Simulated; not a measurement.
In doubt: masses and optical values from hybrid runs of this build are listed as unsure (in some of the runs), which bears on the screening that GW takes from such a start.

BaZrS3 (Pnma), computed twice by G0W0.

```yaml
crystal:
  lattice:
    - [7.05400, 0.00000, 0.00000]
    - [0.00000, 9.97360, 0.00000]
    - [0.00000, 0.00000, 7.06100]
  atoms:
    - { symbol: Ba, position: [0.04671, 0.25000, 0.00839] }
    - { symbol: Ba, position: [0.45329, 0.75000, 0.50839] }
    - { symbol: Ba, position: [0.54671, 0.25000, 0.49161] }
    - { symbol: Ba, position: [0.95329, 0.75000, 0.99161] }
    - { symbol: Zr, position: [0.00000, 0.00000, 0.50000] }
    - { symbol: Zr, position: [0.50000, 0.00000, 0.00000] }
    - { symbol: Zr, position: [0.50000, 0.50000, 0.00000] }
    - { symbol: Zr, position: [0.00000, 0.50000, 0.50000] }
    - { symbol: S, position: [0.99409, 0.25000, 0.56691] }
    - { symbol: S, position: [0.50591, 0.75000, 0.06691] }
    - { symbol: S, position: [0.49409, 0.25000, 0.93309] }
    - { symbol: S, position: [0.00591, 0.75000, 0.43309] }
    - { symbol: S, position: [0.21036, 0.96529, 0.78872] }
    - { symbol: S, position: [0.28964, 0.03471, 0.28872] }
    - { symbol: S, position: [0.71036, 0.53471, 0.71128] }
    - { symbol: S, position: [0.78964, 0.46529, 0.21128] }
    - { symbol: S, position: [0.78964, 0.03471, 0.21128] }
    - { symbol: S, position: [0.71036, 0.96529, 0.71128] }
    - { symbol: S, position: [0.28964, 0.46529, 0.28872] }
    - { symbol: S, position: [0.21036, 0.53471, 0.78872] }
```

Geometry: measured lattice cell, ions relaxed with PBE; the structure entry is the Materials Project's. The runs that relaxed it are not among those shown. Spin-orbit coupling is left out unless a run names it. PAW set soft_2, made with PBE.

The first (start HSE06, 2×2×2 mesh, 689 empty bands, screening to 72 eV; 1 × NVIDIA GB200 with 32 threads of Arm Neoverse V2, shared host) gave, on its mesh: starting gap 1.78 eV, G0W0 gap 1.99 eV, RPA ε∞ (mean) 7.68, 55 s.

Question: The second changes start from HSE06 to PBE and frequency model from contour deformation to plasmon pole. What does it give?

It gave: starting gap 0.97 eV, G0W0 gap 1.70 eV, RPA ε∞ (mean) 13.00, 10 s. The G0W0 gap moves by −0.28 eV, −0.80 eV from the start and +0.52 eV from the correction. Σc changes by +0.19 eV at the valence top and −0.14 eV at the conduction bottom, and Σx − Vxc between them by +0.86 eV.

Limits: not at the basis limit; no spin-orbit coupling; coarse k mesh.

[Paths, hosts, dates, memory and timing lines, banners, echoed tables and standing remarks are left out of the program output.]

[Logs are printed without paths, hosts, clocks, repeated set-up lines and the standing remarks that a program may print on its own settings, such as how far it seeks lower states.]

[Runs of the session that timed out or met a known fault of the program may be left out.]

[Cells called generated may have been cut or substituted from an entry of the Crystallography Open Database or the Materials Project.]

[Hosts, paths, dates, database ids (printed as entryN), source tags and the programs' standing remarks are cut or masked in the printed files.]
